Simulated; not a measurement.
# Collinear magnetic orders of CrIr3

Wanted: the moments of CrIr3 and the energy of each order that was tried.

Main program and level: unnamed code; PBE; plane-wave spin-polarised DFT, collinear, default PAW files, self-consistent single point.

Most raw output is cut from this account.

### Step 1. Starting point

Symmetry: Pm-3m, No. 221, cubic system. Conventional cell: a = 3.814 Å, b = 3.814 Å, c = 3.814 Å, α = 90.00°, β = 90.00°, γ = 90.00°. Cr has 12 Ir at 2.70 Å nearest. Ir has 4 Cr at 2.70 Å and 8 Ir at 2.70 Å nearest. Farther neighbours are not listed.

As a file:

```cif
data_structure
_symmetry_space_group_name_H-M 'P 1'
_symmetry_Int_Tables_number 1
_cell_length_a 3.8141
_cell_length_b 3.8141
_cell_length_c 3.8141
_cell_angle_alpha 90.000
_cell_angle_beta 90.000
_cell_angle_gamma 90.000
_cell_volume 55.49
loop_
_atom_site_label
_atom_site_type_symbol
_atom_site_fract_x
_atom_site_fract_y
_atom_site_fract_z
_atom_site_occupancy
Cr1 Cr 0.00000 0.00000 0.00000 1
Ir2 Ir 0.00000 0.50000 0.50000 1
Ir3 Ir 0.50000 0.50000 0.00000 1
Ir4 Ir 0.50000 0.00000 0.50000 1
```

### Step 2. Order 1, typed as ferro +

The first start has every moment pointing the same way.

The input, input.yaml:

```yaml
crystal:
  lattice:
    - [3.8141374133, 0.0, 0.0]
    - [0.0, 3.8141374133, 0.0]
    - [0.0, 0.0, 3.8141374133]
  atoms:
    - { symbol: Cr, position: [0.0, 0.0, 0.0], spin: 2.5 }
    - { symbol: Ir, position: [0.0, 0.5, 0.5] }
    - { symbol: Ir, position: [0.5, 0.5, 0.0] }
    - { symbol: Ir, position: [0.5, 0.0, 0.5] }
magnetization:
  spin_polarized: true
kpoints:
  mp_grid: { grid: [10, 10, 10] }
hamiltonian:
  xc: pbe
scf:
  occupations: { method: fermi_dirac, width: 0.05 }
  lower_state_search: "off"
checkpoint:
  write: ground.run
  compress: false
  write_wavefunctions: false
  write_every: 100000
```

Run with:

```
dft run input.yaml --threads 2 --pin off --max-ram 5120MiB --backend cpu --events-out ev --progress --plain --runs-dir out
```

The job ended after 12 s (2 threads of Arm Neoverse V2, shared host; peak memory 0.43 GiB).

Site moment by atom:

| atom | site moment (μB) |
| --- | --- |
| Cr1 | 1.70 |
| Ir2 | -0.19 |
| Ir3 | -0.19 |
| Ir4 | -0.19 |

The run ends ferromagnetic, with moments up to 1.70 μB.

### Step 3. Order 2, typed as antiferro q=(0,0,1/2) +−

Wavevectors q are in fractions of the reciprocal vectors of the first cell as typed.

Opposed moments come next; the k mesh has the same density, so that energies compare.

This order needs a doubled cell of 8 atoms.

input.yaml, the sections that differ from step 2:

```yaml
crystal:
  lattice:
    - [3.8141374133, 0.0, 0.0]
    - [0.0, 3.8141374133, 0.0]
    - [0.0, 0.0, 7.6282748266]
  atoms:
    - { symbol: Cr, position: [0.0, 0.0, 0.0], spin: 2.5 }
    - { symbol: Cr, position: [0.0, 0.0, 0.5], spin: -2.5 }
    - { symbol: Ir, position: [0.0, 0.5, 0.25] }
    - { symbol: Ir, position: [0.0, 0.5, 0.75] }
    - { symbol: Ir, position: [0.5, 0.5, 0.0] }
    - { symbol: Ir, position: [0.5, 0.5, 0.5] }
    - { symbol: Ir, position: [0.5, 0.0, 0.25] }
    - { symbol: Ir, position: [0.5, 0.0, 0.75] }
kpoints:
  mp_grid: { grid: [10, 10, 5] }
# magnetization, hamiltonian, scf, checkpoint: as in step 2
```

Run time: 30 s. Hardware: 2 threads; peak memory 0.87 GiB; 56 s of CPU time.

Site moment by atom:

| atom | site moment (μB) |
| --- | --- |
| Cr1 | 1.31 |
| Cr2 | -1.31 |
| Ir3 | 0.00 |
| Ir4 | 0.00 |
| Ir5 | -0.03 |
| Ir6 | 0.03 |
| Ir7 | 0.00 |
| Ir8 | 0.00 |

The run ends antiferromagnetic, with moments up to 1.31 μB, 26.3 meV an atom above the first run in free energy.

### Step 4. Run 3 (antiferro q=(1/2,1/2,1/2) +−)

A self-consistent run from these starting moments shows which magnetic state they lead to.

The cell is doubled to 8 atoms to hold this order.

This run holds the same structure in another cell (a 3.814 → 7.628 Å, b 3.814 → 5.394 Å, c 7.628 → 5.394 Å, α 90.0 → 60.0°, β 90.0 → 45.0°, γ 90.0 → 45.0°).

input.yaml, the sections that differ from step 3:

```yaml
crystal:
  lattice:
    - [7.6282748266, 0.0, 0.0]
    - [3.8141374133, 3.8141374133, 0.0]
    - [3.8141374133, 0.0, 3.8141374133]
  atoms:
    - { symbol: Cr, position: [0.0, 0.0, 0.0], spin: 2.5 }
    - { symbol: Cr, position: [0.5, 0.0, 0.0], spin: -2.5 }
    - { symbol: Ir, position: [0.5, 0.5, 0.5] }
    - { symbol: Ir, position: [0.0, 0.5, 0.5] }
    - { symbol: Ir, position: [0.0, 0.5, 0.0] }
    - { symbol: Ir, position: [0.5, 0.5, 0.0] }
    - { symbol: Ir, position: [0.0, 0.0, 0.5] }
    - { symbol: Ir, position: [0.5, 0.0, 0.5] }
kpoints:
  mp_grid: { grid: [5, 10, 10] }
# magnetization, hamiltonian, scf, checkpoint: as in step 3
```

Wall time 14 s (2 threads); peak memory 0.63 GiB; 28 s of CPU time.

Site moment by atom:

| atom | site moment (μB) |
| --- | --- |
| Cr1 | 1.62 |
| Cr2 | -1.62 |
| Ir3 | 0.00 |
| Ir4 | 0.00 |
| Ir5 | 0.00 |
| Ir6 | 0.00 |
| Ir7 | 0.00 |
| Ir8 | 0.00 |

The run ends antiferromagnetic, with moments up to 1.62 μB, 21.8 meV an atom above the first run in free energy.

### Step 5. Start 4: antiferro q=(0,1/2,1/2) +−

The density is converged from the given moments; the state reached depends on that start.

This order needs a doubled cell of 8 atoms.

This run holds the same structure in another cell (a 7.628 → 3.814 Å, b 5.394 → 7.628 Å, α 60.0 → 45.0°, β 45.0 → 90.0°, γ 45.0 → 90.0°).

input.yaml, the sections that differ from step 4:

```yaml
crystal:
  lattice:
    - [3.8141374133, 0.0, 0.0]
    - [0.0, 7.6282748266, 0.0]
    - [0.0, 3.8141374133, 3.8141374133]
  atoms:
    - { symbol: Cr, position: [0.0, 0.0, 0.0], spin: 2.5 }
    - { symbol: Cr, position: [0.0, 0.5, 0.0], spin: -2.5 }
    - { symbol: Ir, position: [0.0, 0.0, 0.5] }
    - { symbol: Ir, position: [0.0, 0.5, 0.5] }
    - { symbol: Ir, position: [0.5, 0.25, 0.0] }
    - { symbol: Ir, position: [0.5, 0.75, 0.0] }
    - { symbol: Ir, position: [0.5, 0.75, 0.5] }
    - { symbol: Ir, position: [0.5, 0.25, 0.5] }
kpoints:
  mp_grid: { grid: [10, 5, 10] }
# magnetization, hamiltonian, scf, checkpoint: as in step 4
```

Elapsed: 32 s, on 2 threads; peak memory 0.94 GiB; 62 s of CPU time.

The run ends antiferromagnetic, with moments up to 1.17 μB, 37.3 meV an atom above the first run in free energy.

### Step 6. Energies of the orders

Lowest of the starts tried; no proof of the ground state. Ranking, by row:

| typed order | final state | order kept | energy over the lowest (meV an atom) | energy (meV a magnetic atom) | largest moment (μB) | net moment (μB a cell) | atoms |
| --- | --- | --- | --- | --- | --- | --- | --- |
| ferro + | ferromagnetic | yes | 0 | 0 | 1.697 | 1.162 | 4 |
| antiferro q=(1/2,1/2,1/2) +- | antiferromagnetic | yes | 21.84 | 87.36 | 1.622 | 0 | 8 |
| antiferro q=(0,0,1/2) +- | antiferromagnetic | yes | 26.34 | 105.4 | 1.312 | 0 | 8 |
| antiferro q=(0,1/2,1/2) +- | antiferromagnetic | yes | 37.28 | 149.1 | 1.174 | 0 | 8 |

### Step 7. Against a Heisenberg model

Couplings from a run on the lowest state (constrained moments), the nearest shells, then any above a tenth of the largest J:

| pair | distance (Å) | mean J (meV) | range within the shell (meV) |
| --- | --- | --- | --- |
| Cr–Cr | 3.81 | 7.34 | 0 |
| Cr–Cr | 5.39 | 6.06 | 0 |
| Cr–Cr | 6.61 | -1.26 | 0 |
| Cr–Cr | 7.63 | 0.856 | 0 |
| Cr–Cr | 8.53 | 0.229 | 0 |
| Cr–Cr | 9.34 | -0.114 | 0 |

With E = −Σ J e·e over ordered pairs, summed pair by pair out to 10.79 Å, the orders cost (meV a magnetic atom):

| typed order | self-consistent | from the couplings |
| --- | --- | --- |
| ferro + | 0.0 | 0.0 |
| antiferro q=(1/2,1/2,1/2) +- | 87.4 | 78.8 |
| antiferro q=(0,0,1/2) +- | 105.4 | 106.1 |
| antiferro q=(0,1/2,1/2) +- | 149.1 | 159.3 |

### Step 8. Summary of results

- lowest state found: ferromagnetic (typed ferro +)
- largest site moment in that state: 1.70 μB
- net moment a cell in that state: 1.16 μB
- next state: antiferromagnetic, 87.4 meV a magnetic atom higher

In words: Of the runs that finished, the ferromagnetic state from the start «ferro +» lies lowest, with moments up to 1.70 μB, 87 meV a magnetic atom below the next, an antiferromagnetic state. The couplings rank the orders as the self-consistent runs do; the largest miss is 10.2 meV, on an order at 149 meV.

What this leaves open: Only free energies at a smearing of 0.05 eV are compared; with states at the Fermi level the differences shift at zero width. Only 4 distinct end states were reached, which is no proof of the ground state: further patterns and wavevectors are not in the ranking. The cell is a computed entry of a database, at its computed volume; whether it is the phase that this substance takes at low temperature was not checked, so the results belong to this structure alone. The program's own search for lower states was off in the run that this rests on.

[Logs and program files are shortened in this print: banners, set-up blocks, solver, clock and traceback lines can be left out without a mark of their own.]

[Logs are printed without paths, hosts, clocks, repeated set-up lines and the standing remarks that a program may print on its own settings, such as how far it seeks lower states.]

[Hosts, paths, dates, database ids (printed as entryN), source tags and the programs' standing remarks are cut or masked in the printed files.]

[Where a cell is said to come from a database of computed structures, the database is the Materials Project.]
